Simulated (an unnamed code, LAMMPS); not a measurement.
# Convergence of a linear-scaling basis for amorphous polyisobutylene (as short chains C10H22) at 300 K (96 atoms)

Wanted: errors and times of a linear-scaling basis for amorphous polyisobutylene (as short chains C10H22) at 300 K (96 atoms). A setting counts as converged where the r.m.s. difference of forces stays under 1 % of the r.m.s. force.

Main program and level: unnamed code; Kohn-Sham DFT, PBE+D3(BJ), PAW (set soft_2), plane waves.

Most raw output is cut from this account.

### 1. The structure

The cell holds 96 atoms: 30 C and 66 H. Its edges and angles: a = 9.361 Å, b = 9.361 Å, c = 9.361 Å, α = 90.0°, β = 90.0°, γ = 90.0°. 3 polyisobutylene chains of 2 units with methyl end groups placed at random, at 0.864 g/cm³; overlaps pushed apart, then 20 ps at 800 K with MMFF94 bonds, angles, torsions, charges and radii (Halgren, J. Comput. Chem. 17, 490 (1996)) in harmonic and 12-6 forms. Snapshot after 30 ps at 300 K and fixed volume.

What the set-up can't give: The network of contacts between molecules at the start is that of the classical potential that made the cell, and needn't be the one that DFT or experiment would give. The density was typed from a rule of thumb and may lie off the real one at this temperature. The Brillouin zone is sampled at Γ only, in a cell whose shortest periodic width is 9 Å.

### 2. How the cell was made

A classical potential supplies the starting structure, since it reaches far longer times than DFT.

This step: classical MD, MMFF94 bonds, angles, torsions, charges and radii (Halgren, J. Comput. Chem. 17, 490 (1996)) in harmonic and 12-6 forms; charges of ions scaled by 0.8 (LAMMPS 22 Jul 2025 - Update 4).

in.lmp

```
# amorphous polyisobutylene
units real
atom_style full
boundary p p p
bond_style harmonic
angle_style harmonic
dihedral_style opls
improper_style harmonic
special_bonds lj 0 0 0.5 coul 0 0 0.75
read_data data.lmp
neigh_modify delay 0 every 1 check yes one 4000
comm_modify cutoff 12.0
timestep 0.5
thermo_style custom step time temp pe press density
thermo_modify norm yes
# push overlapping molecules apart
pair_style soft 2.6
pair_coeff * * 0.0
variable a equal ramp(1,60)
fix ad all adapt 1 pair soft a * * v_a
velocity all create 800 200731 mom yes dist gaussian
fix lim all nve/limit 0.03
fix lan all langevin 800 800 50 200732 zero yes
thermo 1000
run 3000 post no
unfix ad
pair_style lj/cut 8.4
pair_modify mix arithmetic tail yes
pair_coeff 1 1 0.0678 3.3680   # C
pair_coeff 2 2 0.0216 2.5400   # H
thermo 100
minimize 1e-5 1e-3 300 3000
reset_timestep 0
velocity all create 800 200733 mom yes dist gaussian
# [... 13 lines left out ...]
compute msd all msd com yes
thermo 7500
fix md all nvt temp 300 300 100
run 30000 post no
print "== T300: mean square displacement over the hold $(c_msd[4]:%.2f) A^2"
unfix md
uncompute msd
write_dump all custom T300.dump id type xs ys zs modify sort id
```

Command:

```
lmp -in in.lmp -log none -nocite
```

The input also reads data.lmp (atoms, bonds and types; not printed here).

### 3. Plane-wave single point

This run is the reference for what follows, at a cutoff of 420 eV.

input.yaml

```yaml
crystal:
  lattice:
    - [9.36137, 0.0, 0.0]
    - [0.0, 9.36137, 0.0]
    - [0.0, 0.0, 9.36137]
  atoms:
    - { symbol: C, position: [0.14652, 0.18678, 0.35604] }
    - { symbol: C, position: [0.26151, 0.08481, 0.40046] }
    - { symbol: C, position: [0.35101, 0.13912, 0.52654] }
    - { symbol: C, position: [0.26036, 0.12687, 0.65672] }
    - { symbol: C, position: [0.4759, 0.03454, 0.54668] }
    - { symbol: C, position: [0.4141, 0.29218, 0.52489] }
    - { symbol: C, position: [0.52907, 0.34955, 0.42232] }
    - { symbol: C, position: [0.48607, 0.34318, 0.26998] }
    - { symbol: C, position: [0.54386, 0.51502, 0.45568] }
    - { symbol: C, position: [0.67125, 0.27809, 0.4477] }
    - { symbol: H, position: [0.06774, 0.20023, 0.43559] }
    - { symbol: H, position: [0.19236, 0.28603, 0.33564] }
    - { symbol: H, position: [0.09637, 0.14805, 0.25727] }
    - { symbol: H, position: [0.32339, 0.04503, 0.3043] }
    - { symbol: H, position: [0.20439, 0.98814, 0.43584] }
    - { symbol: H, position: [0.17961, 0.21236, 0.64943] }
    - { symbol: H, position: [0.19308, 0.03062, 0.65226] }
    - { symbol: H, position: [0.32258, 0.13943, 0.75511] }
    - { symbol: H, position: [0.54436, 0.02799, 0.4434] }
    - { symbol: H, position: [0.5479, 0.0663, 0.63291] }
    - { symbol: H, position: [0.43693, 0.92512, 0.55173] }
    - { symbol: H, position: [0.31024, 0.35519, 0.50085] }
    - { symbol: H, position: [0.45145, 0.31229, 0.63753] }
    - { symbol: H, position: [0.46016, 0.2308, 0.24183] }
    - { symbol: H, position: [0.38455, 0.407, 0.25185] }
    - { symbol: H, position: [0.56212, 0.38121, 0.20086] }
    - { symbol: H, position: [0.61153, 0.56515, 0.38197] }
    - { symbol: H, position: [0.57237, 0.53906, 0.56898] }
    - { symbol: H, position: [0.44062, 0.57032, 0.42284] }
    - { symbol: H, position: [0.68112, 0.18563, 0.37162] }
    - { symbol: H, position: [0.68715, 0.24834, 0.56467] }
    - { symbol: H, position: [0.76151, 0.3446, 0.42151] }
    - { symbol: C, position: [0.16682, 0.70012, 0.16474] }
    - { symbol: C, position: [0.14743, 0.64759, 0.30951] }
    - { symbol: C, position: [0.99086, 0.61527, 0.3565] }
    - { symbol: C, position: [0.91876, 0.7622, 0.36924] }
    - { symbol: C, position: [0.91234, 0.52872, 0.24085] }
    - { symbol: C, position: [0.98334, 0.53095, 0.50155] }
    - { symbol: C, position: [0.05454, 0.58213, 0.64797] }
    - { symbol: C, position: [0.20906, 0.62822, 0.64501] }
    - { symbol: C, position: [0.03591, 0.47607, 0.77449] }
    - { symbol: C, position: [0.98732, 0.71997, 0.68929] }
    - { symbol: H, position: [0.10222, 0.79363, 0.12791] }
    - { symbol: H, position: [0.27577, 0.73056, 0.14941] }
    - { symbol: H, position: [0.14476, 0.6229, 0.08198] }
    - { symbol: H, position: [0.19751, 0.72521, 0.37428] }
    - { symbol: H, position: [0.20501, 0.54882, 0.32298] }
    - { symbol: H, position: [0.88823, 0.80354, 0.25754] }
    - { symbol: H, position: [0.99241, 0.84671, 0.39962] }
    - { symbol: H, position: [0.83116, 0.77038, 0.44978] }
    - { symbol: H, position: [0.97624, 0.42712, 0.20718] }
    - { symbol: H, position: [0.89206, 0.59852, 0.15514] }
    - { symbol: H, position: [0.81292, 0.49032, 0.27799] }
    - { symbol: H, position: [0.03315, 0.42362, 0.49441] }
    - { symbol: H, position: [0.87013, 0.51422, 0.51813] }
    - { symbol: H, position: [0.26592, 0.61762, 0.7464] }
    - { symbol: H, position: [0.22022, 0.73218, 0.5895] }
    - { symbol: H, position: [0.26393, 0.55433, 0.58148] }
    - { symbol: H, position: [0.93865, 0.41406, 0.758] }
    - { symbol: H, position: [0.02933, 0.5161, 0.88137] }
    - { symbol: H, position: [0.12383, 0.40092, 0.77642] }
    - { symbol: H, position: [0.01051, 0.81629, 0.62041] }
    - { symbol: H, position: [0.86979, 0.70792, 0.68798] }
    - { symbol: H, position: [0.0303, 0.75196, 0.78766] }
    - { symbol: C, position: [0.60526, 0.59574, 0.8892] }
    - { symbol: C, position: [0.57418, 0.67972, 0.02994] }
    - { symbol: C, position: [0.59119, 0.84087, 0.02064] }
    - { symbol: C, position: [0.46244, 0.8928, 0.9343] }
    - { symbol: C, position: [0.57384, 0.89244, 0.17189] }
    - { symbol: C, position: [0.73193, 0.87714, 0.95454] }
    - { symbol: C, position: [0.78404, 0.03706, 0.9445] }
    - { symbol: C, position: [0.85978, 0.07295, 0.07916] }
    - { symbol: C, position: [0.90342, 0.0298, 0.82589] }
    - { symbol: C, position: [0.67015, 0.14714, 0.91884] }
    - { symbol: H, position: [0.60439, 0.48556, 0.90805] }
    - { symbol: H, position: [0.52987, 0.62728, 0.81042] }
    - { symbol: H, position: [0.71425, 0.61378, 0.85825] }
    - { symbol: H, position: [0.64862, 0.64269, 0.1101] }
    [... 12 atom lines left out ...]
    - { symbol: H, position: [0.85724, 0.0054, 0.7136] }
    - { symbol: H, position: [0.95942, 0.13334, 0.82395] }
    - { symbol: H, position: [0.99037, 0.95456, 0.84699] }
    - { symbol: H, position: [0.6072, 0.18374, 0.01411] }
    - { symbol: H, position: [0.72332, 0.24682, 0.87126] }
    - { symbol: H, position: [0.59245, 0.10415, 0.83436] }
kpoints:
  mp_grid: { grid: [1, 1, 1] }
hamiltonian:
  xc: pbe
  dispersion: d3bj
scf:
  occupations: { method: gaussian, width: 0.05 }
output:
  forces: true
  stress: true
  populations: intrinsic
  dos:
    method: { smearing: { sigma: 0.08 } }
    de: 0.1
    projected: { site_lists: { C: [C], H: [H] } }
  eigenvalues: true
  write_density: true
  write_potential: true
  volumetric_format: npy
  elf: true
```

Command:

```
dft run input.yaml --threads 4 --pin off --max-ram 8192MiB --backend cpu --events-out ev --progress --plain --runs-dir out
```

Elapsed: 5 s, on 4 threads of Arm Neoverse V2, shared host; peak memory 0.77 GiB; 17 s of CPU time.

The program notes that the exchange-correlation potential is rough where the density is thin.

Read from the output:

| Quantity | Value |
| --- | --- |
| free energy | -8593.0631 eV |
| free energy per atom | -89.5111 eV/atom |
| SCF cycles | 8 |
| pressure | 2.41 GPa |
| r.m.s. force component | 0.8877 eV/Å |
| longest force | 3.694 eV/Å |
| Fermi energy | 1.073 eV |
| gap (highest filled to lowest empty level) | 5.545 eV |

The r.m.s. force component of 0.89 eV/Å sets the scale for the differences below.

### 4. Support functions medium

With localised support functions most steps grow linearly with size, though the diagonalisation grows faster unless the density matrix is cut; this run measures error and cost at this size.

This step: Kohn-Sham DFT, PBE+D3(BJ), PAW (set soft_2), localised support functions (medium) (unnamed code).

input.yaml, the sections that differ from step 3:

```yaml
scf:
  occupations: { method: gaussian, width: 0.05 }
  eigensolver: { kind: { support_functions: { accuracy: medium } } }
  max_iter: 150
output:
  forces: true
  eigenvalues: true
# crystal, kpoints, hamiltonian: as in step 3
```

Run time: 29 s. Hardware: 4 threads; peak memory 1.7 GiB.

The program notes that the band table was not solved further than the SCF left it and it switched symmetry off.

Keys that differ from the reference: support_functions.accuracy = "medium" and scf.max_iter = 150.

Forces differ from the reference by 5.9 meV/Å r.m.s., 0.66 % of their size, within a tolerance of 1 %; the energy by -3.4 meV/atom. It took 29 s and 11 cycles; the reference's time can't be set against it, since the two runs asked for unlike analyses.

### 5. Support functions low

This step: Kohn-Sham DFT, PBE+D3(BJ), PAW (set soft_2), localised support functions (low) (unnamed code).

input.yaml, the sections that differ from step 4:

```yaml
scf:
  occupations: { method: gaussian, width: 0.05 }
  eigensolver: { kind: { support_functions: { accuracy: low } } }
  max_iter: 150
# crystal, kpoints, hamiltonian, output: as in step 4
```

Elapsed: 27 s, on 4 threads; peak memory 1.7 GiB.

Keys that differ from the reference: support_functions.accuracy = "low" and scf.max_iter = 150.

Forces differ from the reference by 6.0 meV/Å r.m.s., 0.68 % of their size, within a tolerance of 1 %; the energy by -3.4 meV/atom. It took 27 s and 10 cycles; the reference's time can't be set against it, since the two runs asked for unlike analyses.

### 6. Support functions high

This step: Kohn-Sham DFT, PBE+D3(BJ), PAW (set soft_2), localised support functions (high) (unnamed code).

input.yaml, the sections that differ from step 5:

```yaml
scf:
  occupations: { method: gaussian, width: 0.05 }
  eigensolver: { kind: { support_functions: { accuracy: high } } }
  max_iter: 150
# crystal, kpoints, hamiltonian, output: as in step 5
```

It took 74 s on 4 threads; peak memory 2.8 GiB; 4.9 min of CPU time.

Keys that differ from the reference: support_functions.accuracy = "high" and scf.max_iter = 150.

Forces differ from the reference by 5.7 meV/Å r.m.s., 0.64 % of their size, within a tolerance of 1 %; the energy by -3.4 meV/atom. It took 74 s and 14 cycles; the reference's time can't be set against it, since the two runs asked for unlike analyses.

### 7. Support functions medium, radius 3.15 Å

The radius confines each support function; a larger one gives more freedom and more work per atom.

This step: Kohn-Sham DFT, PBE+D3(BJ), PAW (set soft_2), localised support functions (medium) (unnamed code).

input.yaml, the sections that differ from step 6:

```yaml
scf:
  occupations: { method: gaussian, width: 0.05 }
  eigensolver: { kind: { support_functions: { accuracy: medium, radius: 3.15 } } }
  max_iter: 150
# crystal, kpoints, hamiltonian, output: as in step 6
```

Wall time 27 s (4 threads); peak memory 1.6 GiB; 1.7 min of CPU time.

Keys that differ from the reference: support_functions.accuracy = "medium", support_functions.radius = 3.15 and scf.max_iter = 150.

Forces differ from the reference by 5.9 meV/Å r.m.s., 0.66 % of their size, within a tolerance of 1 %; the energy by -3.4 meV/atom. It took 27 s and 11 cycles; the reference's time can't be set against it, since the two runs asked for unlike analyses.

### 8. Support functions medium, radius 3.41 Å

input.yaml, the sections that differ from step 7:

```yaml
scf:
  occupations: { method: gaussian, width: 0.05 }
  eigensolver: { kind: { support_functions: { accuracy: medium, radius: 3.41 } } }
  max_iter: 150
# crystal, kpoints, hamiltonian, output: as in step 7
```

It took 32 s on 4 threads; peak memory 1.8 GiB; 2 min of CPU time.

Keys that differ from the reference: support_functions.accuracy = "medium", support_functions.radius = 3.41 and scf.max_iter = 150.

Forces differ from the reference by 5.8 meV/Å r.m.s., 0.66 % of their size, within a tolerance of 1 %; the energy by -3.4 meV/atom. It took 32 s and 11 cycles; the reference's time can't be set against it, since the two runs asked for unlike analyses.

### 9. Support functions medium, radius 3.64 Å

input.yaml, the sections that differ from step 8:

```yaml
scf:
  occupations: { method: gaussian, width: 0.05 }
  eigensolver: { kind: { support_functions: { accuracy: medium, radius: 3.64 } } }
  max_iter: 150
# crystal, kpoints, hamiltonian, output: as in step 8
```

Elapsed: 37 s, on 4 threads; peak memory 2 GiB; 2.4 min of CPU time.

Keys that differ from the reference: support_functions.accuracy = "medium", support_functions.radius = 3.64 and scf.max_iter = 150.

Forces differ from the reference by 5.8 meV/Å r.m.s., 0.65 % of their size, within a tolerance of 1 %; the energy by -3.4 meV/atom. It took 37 s and 11 cycles; the reference's time can't be set against it, since the two runs asked for unlike analyses.

### 10. Support functions medium, radius 3.9 Å

input.yaml, the sections that differ from step 9:

```yaml
scf:
  occupations: { method: gaussian, width: 0.05 }
  eigensolver: { kind: { support_functions: { accuracy: medium, radius: 3.9 } } }
  max_iter: 150
# crystal, kpoints, hamiltonian, output: as in step 9
```

The job ended after 45 s (4 threads; peak memory 2.3 GiB; 3 min of CPU time).

Keys that differ from the reference: support_functions.accuracy = "medium", support_functions.radius = 3.9 and scf.max_iter = 150.

Forces differ from the reference by 5.8 meV/Å r.m.s., 0.65 % of their size, within a tolerance of 1 %; the energy by -3.4 meV/atom. It took 45 s and 11 cycles; the reference's time can't be set against it, since the two runs asked for unlike analyses.

### 11. Support functions medium, radius 4.39 Å

input.yaml, the sections that differ from step 10:

```yaml
scf:
  occupations: { method: gaussian, width: 0.05 }
  eigensolver: { kind: { support_functions: { accuracy: medium, radius: 4.39 } } }
  max_iter: 150
# crystal, kpoints, hamiltonian, output: as in step 10
```

Wall time 69 s (4 threads); peak memory 2.9 GiB; 4.5 min of CPU time.

Keys that differ from the reference: support_functions.accuracy = "medium", support_functions.radius = 4.39 and scf.max_iter = 150.

Forces differ from the reference by 5.8 meV/Å r.m.s., 0.65 % of their size, within a tolerance of 1 %; the energy by -3.4 meV/atom. It took 69 s and 11 cycles; the reference's time can't be set against it, since the two runs asked for unlike analyses.

### 12. Support functions medium, radius 4.88 Å

input.yaml, the sections that differ from step 11:

```yaml
scf:
  occupations: { method: gaussian, width: 0.05 }
  eigensolver: { kind: { support_functions: { accuracy: medium, radius: 4.88 } } }
  max_iter: 150
# crystal, kpoints, hamiltonian, output: as in step 11
```

Wall time 1.9 min (4 threads); peak memory 3.6 GiB.

Keys that differ from the reference: support_functions.accuracy = "medium", support_functions.radius = 4.88 and scf.max_iter = 150.

Forces differ from the reference by 5.8 meV/Å r.m.s., 0.65 % of their size, within a tolerance of 1 %; the energy by -3.4 meV/atom. It took 1.9 min and 11 cycles; the reference's time can't be set against it, since the two runs asked for unlike analyses.

### 13. All settings compared

Differences are against the plane-wave reference (Kohn-Sham DFT, PBE+D3(BJ), PAW (set soft_2), plane waves), whose r.m.s. force component is 0.888 eV/Å. Energies are set beside the reference only for runs with its functional, potentials and electron count. Times are for 4 threads of Arm Neoverse V2, shared host. The reference's time includes the DOS, ELF, the stress and grids, which some other runs skip.

```tsv
run	Δ force, r.m.s. (meV/Å)	share of r.m.s. force (%)	Δ energy (meV/atom)	Δ gap (eV)	cycles	time	host memory (GiB)
reference	-	-	-	-	8	5 s	0.77
support functions medium	5.85	0.659	-3.36	-3.0e-4	11	29 s	1.7
support functions low	6.00	0.676	-3.36	0	10	27 s	1.7
support functions high	5.7	0.642	-3.40	0	14	74 s	2.8
support functions medium, radius 3.15 Å	5.89	0.663	-3.36	-4.0e-4	11	27 s	1.6
support functions medium, radius 3.41 Å	5.83	0.657	-3.36	-2.0e-4	11	32 s	1.8
support functions medium, radius 3.64 Å	5.79	0.652	-3.36	-1.0e-4	11	37 s	2.0
support functions medium, radius 3.9 Å	5.78	0.651	-3.36	0	11	45 s	2.3
support functions medium, radius 4.39 Å	5.77	0.650	-3.36	0	11	69 s	2.9
support functions medium, radius 4.88 Å	5.76	0.649	-3.36	1.0e-4	11	1.9 min	3.6
```

(Part 1 of 2 ends here.)

[Logs are printed without paths, hosts, clocks, repeated set-up lines and the standing remarks that a program may print on its own settings, such as how far it seeks lower states.]

[Hosts, paths, dates, database ids (printed as entryN), source tags and the programs' standing remarks are cut or masked in the printed files.]

[The MMFF94 radii named for the starting cell were scaled by 0.96; in molecules described by MMFF94, hydrogen bound to N, O or S took a small fixed 12-6 site in their place.]
